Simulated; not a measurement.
# Preparing MgO (Fm-3m) as a host crystal

Aim: the runs on the perfect crystal MgO (Fm-3m) that a defect calculation needs first.

Main program and level: unnamed code; plane-wave PAW DFT, PBE; relaxation of the host's cell and atoms, in the first sound run; inputs show where later runs differ.

**What experiment says.**

For MgO, rocksalt (phase in multiphase steam-pyrolysed phosphate tailings), “Study on Pyrolysis Characteristics of Phosphate Tailings under H2O Atmosphere” (2024, pmc:11084758) gives, by powder XRD, Rietveld refinement: lattice constant a 4.21322 ± 5e-05 Å [refined as one phase in multiphase pyrolysed phosphate tailings, not a pure sample].

For MgO, rocksalt (wedged single crystal slab, 295 K), “Infrared Optical Properties of Ferropericlase (Mg1-xFexO): Experiment and Theory” (2007, arxiv:0704.2267) gives, by infrared reflectance, oscillator fit: ε∞ (high-frequency dielectric constant) 2.95 ± 0.1.

## Step 1: Starting point

It takes space group Fm-3m (No. 225, cubic). The conventional cell has a = 4.214 Å, b = 4.214 Å, c = 4.214 Å, α = 90.00°, β = 90.00°, γ = 90.00°. Nearest to Mg lie 6 O at 2.11 Å. Nearest to O lie 6 Mg at 2.11 Å. Farther neighbours and most contacts between anions are not listed.

## Step 2: Host cell relaxation

Lattice and positions are set free, within the symmetry that the program keeps.

The input, cell/input.yaml:

```yaml
crystal:
  lattice:
    - [0.0, 2.1072019, 2.1072019]
    - [2.1072019, 0.0, 2.1072019]
    - [2.1072019, 2.1072019, 0.0]
  atoms:
    - { symbol: Mg, position: [0.0, 0.0, 0.0] }
    - { symbol: O, position: [0.5, 0.5, 0.5] }
basis:
  ecutwfc: 420
  xc_grid: 2
hamiltonian:
  xc: pbe
kpoints:
  mp_grid: { grid: [11, 11, 11] }
scf:
  occupations: { method: fixed }
  max_iter: 100
relax:
  f_tol: 0.005
  max_steps: 60
  cell: {}
output:
  forces: true
  stress: true
checkpoint:
  write: "../cell.run"
  compress: false
  write_wavefunctions: false
  write_every: 100000
```

Command:

```
dft run input.yaml --threads 4 --pin off --max-ram 7536MiB --backend cpu --events-out ev --progress --plain --runs-dir out
```

Numbers of over 12 decimals in the logs are rounded to 6 here.

Log:

```text
[... repeated set-up lines and file paths are left out, and long positions are rounded to six places ...]
Engine: dft, x86_64-unknown-linux-gnu
Pseudopotentials: kind: paw
Pseudopotential: Mg, paw, valence charge 10, recommended cutoff 420 eV (normal), Mg.paw
Pseudopotential: O, paw, valence charge 6, recommended cutoff 420 eV (normal), O.paw
Functional definition: PBE
  parameter kappa = 0.804
  parameter beta = 0.066725
  exchange = pbe_x(kappa = kappa, mu = beta*pi^2/3)
  correlation = pbe_c(beta = beta)
Crystal: 2 atoms, lattice volume = 18.713 Å³
Basis set: ecut = 420 eV, 339 PW (Γ), exchange–correlation on 40×40×40 points (8 copies of the dense FFT grid, shifted against one another)
Bands: 12, of which v1, the nominal top of the filled ones, is band 8 counted from 1 (7 counted from 0)
Symmetry: 48 space group operations
Space group: Fm-3m (ITA 225), of the structure as read, at distance tolerance 2.7e-5 Å
k-points: 56 of 1331
Non-local potential: Mg, projectors of the file, l = 0: 3, l = 1: 2, l = 2: 1
Non-local potential: O, projectors of the file, l = 0: 2, l = 1: 2, l = 2: 1
PAW form: soft (Blöchl's): semilocal exchange-correlation on the pseudo side does not see the compensation charge
PAW one-centre angular grid: Mg, 110 points (default); XC on 64 Gauss nodes
PAW one-centre angular grid: O, 110 points (default); XC on 64 Gauss nodes
Initial density: superposition of atomic densities (neutral atoms: chi_scale 0, normalization atom), corrected by the library's trained network
Initial wavefunctions: pseudopotential atomic-orbital guess
Functional: x = pbe(κ = 0.804, μ = 0.219515), c = pbe(β = 0.066725)
SCF iter   1: F=—  HF=-2494.131703 eV  |F-HF|=—  |Δ(HF+E_count)|=         —  Δρ=5.60e-4  dr2=6.36e-6  ethr=1.77e-3  ⟨swp⟩=4.6  Hψ=3505  notcnv=0  defer=93
preconditioner: auto → none  [insulator: Δε(μ)=4.726 eV  Ē_g=18.521 eV  n_scr=8 (ndim 8)  ℏωp=24.3 eV  f_vac=0.000  ε∞_Penn≈2.7]
SCF iter   2: F=—  HF=-2494.131749 eV  |F-HF|=—  |Δ(HF+E_count)|=   4.59e-5  Δρ=3.68e-4  dr2=9.55e-6  ethr=3.97e-8  ⟨swp⟩=3.5  Hψ=2000  notcnv=0  defer=110
SCF iter   3: F=—  HF=-2494.131770 eV  |F-HF|=—  |Δ(HF+E_count)|=   2.12e-5  Δρ=1.92e-4  dr2=1.25e-6  ethr=3.97e-8  ⟨swp⟩=2.4  Hψ=962  notcnv=0  defer=110
SCF iter   4: F=—  HF=-2494.131785 eV  |F-HF|=—  |Δ(HF+E_count)|=   1.48e-5  Δρ=6.57e-5  dr2=2.53e-7  ethr=7.81e-9  ⟨swp⟩=2.1  Hψ=1042  notcnv=0  defer=110
iter 5 did not close the SCF: its close was put off for the readings that it lacked (scf_convergence_deferred on its scf_iter line)
SCF iter   5: F=-2494.131787 eV  HF=-2494.131787 eV  |F-HF|=3.86e-8  |Δ(HF+E_count)|=   1.95e-6  Δρ=2.02e-5  dr2=3.73e-8  ethr=1.58e-9  ⟨swp⟩=2.0  Hψ=896  notcnv=0  defer=110
SCF iter   6: F=-2494.131787 eV  HF=-2494.131787 eV  |F-HF|=2.53e-10  |Δ(HF+E_count)|=   1.64e-8  Δρ=2.16e-6  dr2=4.18e-10  ethr=2.33e-10  ⟨swp⟩=2.0  Hψ=2463  notcnv=0
SCF 1 converged in 6 iterations: F = -2494.131787 eV  dr2 = 4.18e-10
  greatest PAW one-centre occupation: 1.000 electrons in one spin orbital (limit 2), on the Mg atom at site 0 (counted from 0), in its partial waves of l = 0
relax step   1: F+E_penalty+E_count = -2494.13178662 eV  Δ(F+E_penalty+E_count) = +0.000e0 eV  max|allowed force component| = 7.708e-30 eV/Å  Δτ_max = 0.0000 Å  P = +4.403 GPa  Ω = 18.713 Å³  (6 SCF iters, dr2 threshold 1.00e-7 eV, accepted)
[... the SCF cycles and remarks between the steps are left out from here to the last step ...]
relax step   2: F+E_penalty+E_count = -2494.13560800 eV  Δ(F+E_penalty+E_count) = -3.821e-3 eV  max|allowed force component| = 5.958e-30 eV/Å  Δτ_max = 0.0000 Å  P = +2.414 GPa  Ω = 18.932 Å³  energy of the carried Pulay correction = -8.288e-4 eV  (5 SCF iters, dr2 threshold 2.00e-7 eV, accepted)
relax step   3: F+E_penalty+E_count = -2494.13668971 eV  Δ(F+E_penalty+E_count) = -1.082e-3 eV  max|allowed force component| = 1.762e-29 eV/Å  Δτ_max = 0.0000 Å  P = +0.078 GPa  Ω = 19.205 Å³  energy of the carried Pulay correction = -1.848e-3 eV  (5 SCF iters, dr2 threshold 2.00e-7 eV, accepted)
relax step   4: F+E_penalty+E_count = -2494.13665781 eV  Δ(F+E_penalty+E_count) = +3.189e-5 eV  max|allowed force component| = 3.527e-29 eV/Å  Δτ_max = 0.0000 Å  P = +0.002 GPa  Ω = 19.215 Å³  energy of the carried Pulay correction = -1.882e-3 eV  (3 SCF iters, dr2 threshold 1.51e-8 eV, accepted)
relax step   5: F+E_penalty+E_count = -2494.13898900 eV  Δ(F+E_penalty+E_count) = -2.331e-3 eV  max|allowed force component| = 3.432e-29 eV/Å  Δτ_max = 0.0000 Å  P = +0.223 GPa  Ω = 19.215 Å³  stress off target by 2.23e-1 GPa  SCF on the basis re-selected at this cell (its energy is not comparable with the rows above)  (6 SCF iters)
relax step   6: F+E_penalty+E_count = -2494.13890675 eV  Δ(F+E_penalty+E_count) = +8.225e-5 eV  max|allowed force component| = 6.574e-30 eV/Å  Δτ_max = 0.0000 Å  P = +0.009 GPa  Ω = 19.242 Å³  energy of the carried Pulay correction = -1.017e-4 eV  (3 SCF iters, dr2 threshold 1.24e-7 eV, accepted)
iter 1 solved again at ethr=1.07e-7 eV; its pass at ethr=3.10e-3 eV (dr2=1.71e-5 eV) is discarded
SCF iter   1: F=—  HF=-2494.138933 eV  |F-HF|=—  |Δ(HF+E_count)|=         —  Δρ=2.17e-5  dr2=6.05e-8  ethr=1.07e-7  ⟨swp⟩=2.6  Hψ=5208  notcnv=0  defer=106
SCF iter   2: F=—  HF=-2494.138919 eV  |F-HF|=—  |Δ(HF+E_count)|=   1.32e-5  Δρ=1.17e-5  dr2=1.19e-8  ethr=3.78e-10  ⟨swp⟩=2.4  Hψ=1066  notcnv=0  defer=70
SCF iter   3: F=—  HF=-2494.138920 eV  |F-HF|=—  |Δ(HF+E_count)|=   6.86e-9  Δρ=3.41e-6  dr2=2.09e-9  ethr=7.42e-11  ⟨swp⟩=2.1  Hψ=815  notcnv=0  defer=70
SCF iter   4: F=—  HF=-2494.138920 eV  |F-HF|=—  |Δ(HF+E_count)|=  5.09e-11  Δρ=1.51e-6  dr2=2.53e-10  ethr=1.31e-11  ⟨swp⟩=2.0  Hψ=896  notcnv=0  defer=70
SCF iter   5: F=-2494.138920 eV  HF=-2494.138920 eV  |F-HF|=4.55e-13  |Δ(HF+E_count)|=  6.41e-11  Δρ=3.90e-7  dr2=1.17e-11  ethr=1.00e-12  ⟨swp⟩=4.5  Hψ=2813  notcnv=0
SCF 7 converged in 5 iterations: F = -2494.138920 eV  dr2 = 1.17e-11
relax step   7: F+E_penalty+E_count = -2494.13891950 eV  Δ(F+E_penalty+E_count) = -1.275e-5 eV  max|allowed force component| = 2.383e-30 eV/Å  Δτ_max = 0.0000 Å  P = +0.011 GPa  Ω = 19.242 Å³  stress off target by 1.11e-2 GPa  SCF on the basis re-selected at this cell (its energy is not comparable with the rows above)  (5 SCF iters)
basis re-selected at this cell: Δ(F+E_penalty+E_count) = -1.275e-5 eV, ΔP = +0.002 GPa vs the last step (what re-selecting the basis moved, of the pressure what is left beyond the Pulay correction that the steps carried, after the strain that the cell walked [...]
SCF converged after 5 iterations
Free energy (F): -2494.138920 eV
Harris-Foulkes:  -2494.138920 eV  (|F-HF|=4.55e-13)
Internal energy: -2494.138920 eV  (E = F + TS)
E sigma→0 (E₀):  -2494.138920 eV
Fermi energy:    7.774574 eV
--- Per-component energies (eV) ---
  E_band       = -298.644739
  E_kinetic    = 255.006428
  E_local      = -1620.949602  (includes V_loc(G=0)·N_el)
  E_nonlocal   = 142.754859
  E_hartree    = 560.959327
  E_xc         = -105.023665
  E_vxc        = -134.567390  (∫ρ·V_xc dr)
  E_paw        = -450.143751  (= ΣΔE_a)
  E_vpaw       = -62.810145  (= ΣTr[D̂ρ^β])
  E_aug_tail   = 0.002471  (compensation charges beyond the density's cutoff)
  E_ewald      = -1276.744986
  E_smearing   = -0.000000  (= −TS)
  E_closure    = 0.000000  (closes the sum)
  Σ components = -2494.138920   (vs F -2494.138920, Δ=0.00e0)
--- Forces (eV/Å), atoms counted from 1 ---
  atom   1  Mg    -0.00000000     0.00000000    -0.00000000
  atom   2  O      0.00000000    -0.00000000    -0.00000000
  max |Σ_I F_I| component: 3.65e-30 eV/Å
--- Stress (GPa, compression-positive) ---
        0.011077      -0.000000       0.000000
       -0.000000       0.011077      -0.000000
       -0.000000      -0.000000       0.011077
  P = ⅓ Tr σ = 0.0111 GPa (0.111 kbar)
--- Relaxed structure (5 steps of the walk, 5 accepted, 2 SCFs on fresh bases) ---
  F+E_penalty+E_count = -2494.13891950 eV   max|allowed force component| = 2.383e-30 eV/Å   (the final SCF, on the basis selected at the relaxed cell)
  cell:  # Å, volume = 19.2416 Å³
    - [0, 2.126851, 2.126851]
    - [2.126851, 0, 2.126851]
    - [2.126851, 2.126851, 0]
  atoms:
    - { symbol: Mg, position: [0, 0, 0] }
    - { symbol: O, position: [0.5, 0.5, 0.5] }
```

The job ended after 1.6 s (4 threads of AMD EPYC 9R45 (Zen 5), shared host; peak memory 0.34 GiB; 3.1 s of CPU time).

Relaxation path:

```tsv
step	energy less that of the first step (eV)	largest force component (eV/Å)	pressure (GPa)	volume (Å³)
1	0.0000	0.0000	4.40	18.71
2	-0.0038	0.0000	2.41	18.93
3	-0.0049	0.0000	0.08	19.21
4	-0.0049	0.0000	0.00	19.21
5	-0.0072	0.0000	0.22	19.21
6	-0.0071	0.0000	0.01	19.24
7*	-0.0071	0.0000	0.01	19.24
```

Relaxation steps marked * repeat the geometry before them on a plane-wave basis chosen anew for their cell, so energy and pressure can jump there. The log counts 2 steps on a newly chosen plane-wave basis, not all of them marked here; energy and pressure can jump at such steps.

Forces are held to the 48 operations that the run works with; a distortion that breaks them can't arise in this run.

```tsv
conventional cell, symmetrised	before	after	change
a (Å)	4.214	4.254	+0.9 %
b (Å)	4.214	4.254	+0.9 %
c (Å)	4.214	4.254	+0.9 %
volume (Å³/atom)	9.36	9.62	+2.8 %
```

The relaxed structure:

```
Mg O
1.0
     0.00000    2.12685    2.12685
     2.12685    0.00000    2.12685
     2.12685    2.12685    0.00000
Mg O
1 1
Direct
  0.00000 0.00000 0.00000
  0.50000 0.50000 0.50000
```

This step gave:

- pressure: 0.01108 GPa

The relaxation ends with a pressure of 0.01 GPa.

## Step 3: Dielectric tensors of the host

The response to a uniform electric field gives the electronic dielectric tensor.

This step: plane-wave PAW DFPT, PBE; dielectric tensors, Born charges and zone-centre modes of the host.

The input, eps/input.yaml:

```yaml
crystal:
  lattice:
    - [0.0, 2.1268509007, 2.1268509007]
    - [2.1268509007, 0.0, 2.1268509007]
    - [2.1268509007, 2.1268509007, 0.0]
  atoms:
    - { symbol: Mg, position: [0.0, 0.0, 0.0] }
    - { symbol: O, position: [0.5, 0.5, 0.5] }
basis:
  ecutwfc: 420
hamiltonian:
  xc: pbe
kpoints:
  mp_grid: { grid: [10, 10, 10] }
scf:
  occupations: { method: fixed }
  max_iter: 100
phonons:
  method: dfpt
  dielectric: true
  rigid_motions: translations
```

Log:

```text
[...]
Crystal: 2 atoms, lattice volume = 19.242 Å³
Basis set: ecut = 420 eV, 339 PW (Γ), exchange–correlation on 48×48×48 points (8 copies of the dense FFT grid, shifted against one another)
Bands: 12, of which v1, the nominal top of the filled ones, is band 8 counted from 1 (7 counted from 0)
[... 1 set-up line as in the run before ...]
k-points: 102 of 1000 (irreducible under 8 space group operations, time reversal used)
[...]
SCF iter   1: F=—  HF=-2494.138988 eV  |F-HF|=—  |Δ(HF+E_count)|=         —  Δρ=6.32e-4  dr2=2.73e-5  ethr=1.77e-3  ⟨swp⟩=4.7  Hψ=6363  notcnv=0  defer=164
[...]
SCF iter   8: F=-2494.138963 eV  HF=-2494.138963 eV  |F-HF|=6.00e-11  |Δ(HF+E_count)|=   1.06e-9  Δρ=6.91e-7  dr2=7.14e-11  ethr=1.00e-12  ⟨swp⟩=6.7  Hψ=7138  notcnv=0
SCF 1 converged in 8 iterations: F = -2494.138963 eV  dr2 = 7.14e-11
[...]
NSCF: frozen V_eff on 2 k-points
DFPT response loops at Γ: preconditioner auto → none (the input reference at scf.mixing.eps_inf says where Resta's filter doesn't serve); β = 0.50; Broyden in place of MSR1
SCF converged after 8 iterations
Free energy (F): -2494.138963 eV
[...]
Internal energy: -2494.138963 eV  (E = F + TS)
E sigma→0 (E₀):  -2494.138963 eV
Fermi energy:    7.774580 eV
[...]
--- Band table (eV; the first three rows and the last of 102) ---
  k-point 0: bands = [... 4 lower, -9.3309, 7.7746, 7.7746, 7.7746, 12.2359, 23.4253, 23.4253, 23.4253]
  k-point 1: bands = [... 4 lower, -9.2275, 7.1292, 7.7100, 7.7100, 12.8665, 22.1790, 23.6530, 23.6530]
  [... further k-points left out ...]
--- Phonons (Γ-DFPT): 2 representative perturbations + reference, on 102 of 1000 k-points (Σ response iterations 7) ---
  k mesh reduced under 8 symmetry operations, with k and −k counted as one. Each operation leaves every solved perturbation unchanged. A smaller set is not considered because the run solves the response to a homogeneous field
  ASR residual: 5.436e-4 → 0.000e0 eV/Å²; symmetrization residual: 2.221e-6 eV/Å²
  ASR residual per site (eV/Å²): 1.44e-4 5.44e-4
  Γ frequencies (cm⁻¹): 0.00 0.00 0.00 364.79 364.79 364.79
  ε∞ (high-frequency dielectric tensor):
        3.240234    -0.000000     0.000000
       -0.000000     3.240234    -0.000000
        0.000000     0.000000     3.240234
  ε⁰ (static dielectric tensor: ions relaxed, cell fixed):
       11.194424    -0.000000     0.000000
        0.000000    11.194424     0.000000
        0.000000     0.000000    11.194424
  ε⁰ − ε∞ (ionic part):
        7.954191     0.000000     0.000000
        0.000000     7.954191     0.000000
        0.000000     0.000000     7.954191
  softest optical mode at Γ: 364.79 cm⁻¹; the repairs (sum rule, projections) moved no ω² at Γ by more than (3.08 cm⁻¹)²
  Born effective charges Z* (e; rows j = field, columns β = displacement):
    site 0:
         1.99835    0.00000    0.00000
         0.00000    1.99835    0.00000
         0.00000   -0.00000    1.99835
    site 1:
        -1.99835   -0.00000   -0.00000
         0.00000   -1.99835   -0.00000
         0.00000    0.00000   -1.99835
  Z* charge neutrality: 6.261e-6 e pre-enforcement
  k-mesh period / interband length: 30.1 Å / 1.47 Å = 20.53 at k = (0.0000, 0.0000, 0.0000), direct gap 4.461 eV — 14 or more, which is no proof of convergence
  optical modes at Γ without the LO–TO term, one row a degenerate level:
      ω (cm⁻¹)  modes    IR ((D/Å)²/amu)
        364.79      3            28.6475
  optical modes at Γ + LO–TO along q̂ = [1.0000, 0.0000, 0.0000]:
      ω (cm⁻¹)  modes    IR ((D/Å)²/amu)
        364.79      2            19.0983
        678.04      1             9.5492
  optical modes at Γ + LO–TO along q̂ = [0.0000, 1.0000, 0.0000]:
      ω (cm⁻¹)  modes    IR ((D/Å)²/amu)
        364.79      2            19.0983
        678.04      1             9.5492
  optical modes at Γ + LO–TO along q̂ = [0.0000, 0.0000, 1.0000]:
      ω (cm⁻¹)  modes    IR ((D/Å)²/amu)
        364.79      2            19.0983
        678.04      1             9.5492
```

The job ended after 1.5 s (4 threads; peak memory 0.42 GiB).

Reading the cycles: dr2 is the Hartree energy of the density residual (eV), the measure of convergence; HF is the Harris–Foulkes estimate of the energy, which meets the free energy F at convergence.

Electronic dielectric tensor:

```
3.24 0.00 0.00
0.00 3.24 0.00
0.00 0.00 3.24
```

Static dielectric tensor:

```
11.19  0.00  0.00
 0.00 11.19  0.00
 0.00  0.00 11.19
```

The electronic dielectric tensor is isotropic, 3.24. The static dielectric tensor is isotropic, 11.19.

## Step 4: Outcome

```json
{"primitive cell vectors, lengths": "3.008, 3.008, 3.008 Å", "electronic dielectric constant": "3.24", "static dielectric constant": "11.19", "gap on the k-mesh of the response run (PBE)": "4.46 eV"}
```

What this shows: The cell grew by 2.8 % in volume. The k-mesh can miss the band edges, so this gap is an upper bound at this level. All at zero temperature.

Comparison with the measured values:

| quantity | measured | PBE |
| --- | --- | --- |
| lattice constant a (Å) | 4.21322 | 4.254 (+1.0 %) |
| ε∞ (mean of the tensor) | 2.95 | 3.24 (+9.8 %) |

Measured values from pmc:11084758 (2024) and arxiv:0704.2267 (2007).

How well it matches: The lattice constant a is off by +1.0 %: fair agreement. The ε∞ is off by +9.8 %: fair agreement. The grades are ours: good and fair within 0.7 and 1.5 % for the lattice constant a and 7 and 18 % for the ε∞. For lattice constants the calculation has a static lattice, without zero-point motion or thermal expansion. As a rule both would widen the computed cell, so the excess over experiment is if anything larger than shown.

[Logs are printed without paths, hosts, clocks, repeated set-up lines and the standing remarks that a program may print on its own settings, such as how far it seeks lower states.]

[Hosts, paths, dates, database ids (printed as entryN), source tags and the programs' standing remarks are cut or masked in the printed files.]

[Runs of the host that timed out are not shown.]

[For some hosts the program warned that the k-mesh of the response run may be too coarse for force constants and the static dielectric constant; such warnings are not always shown.]
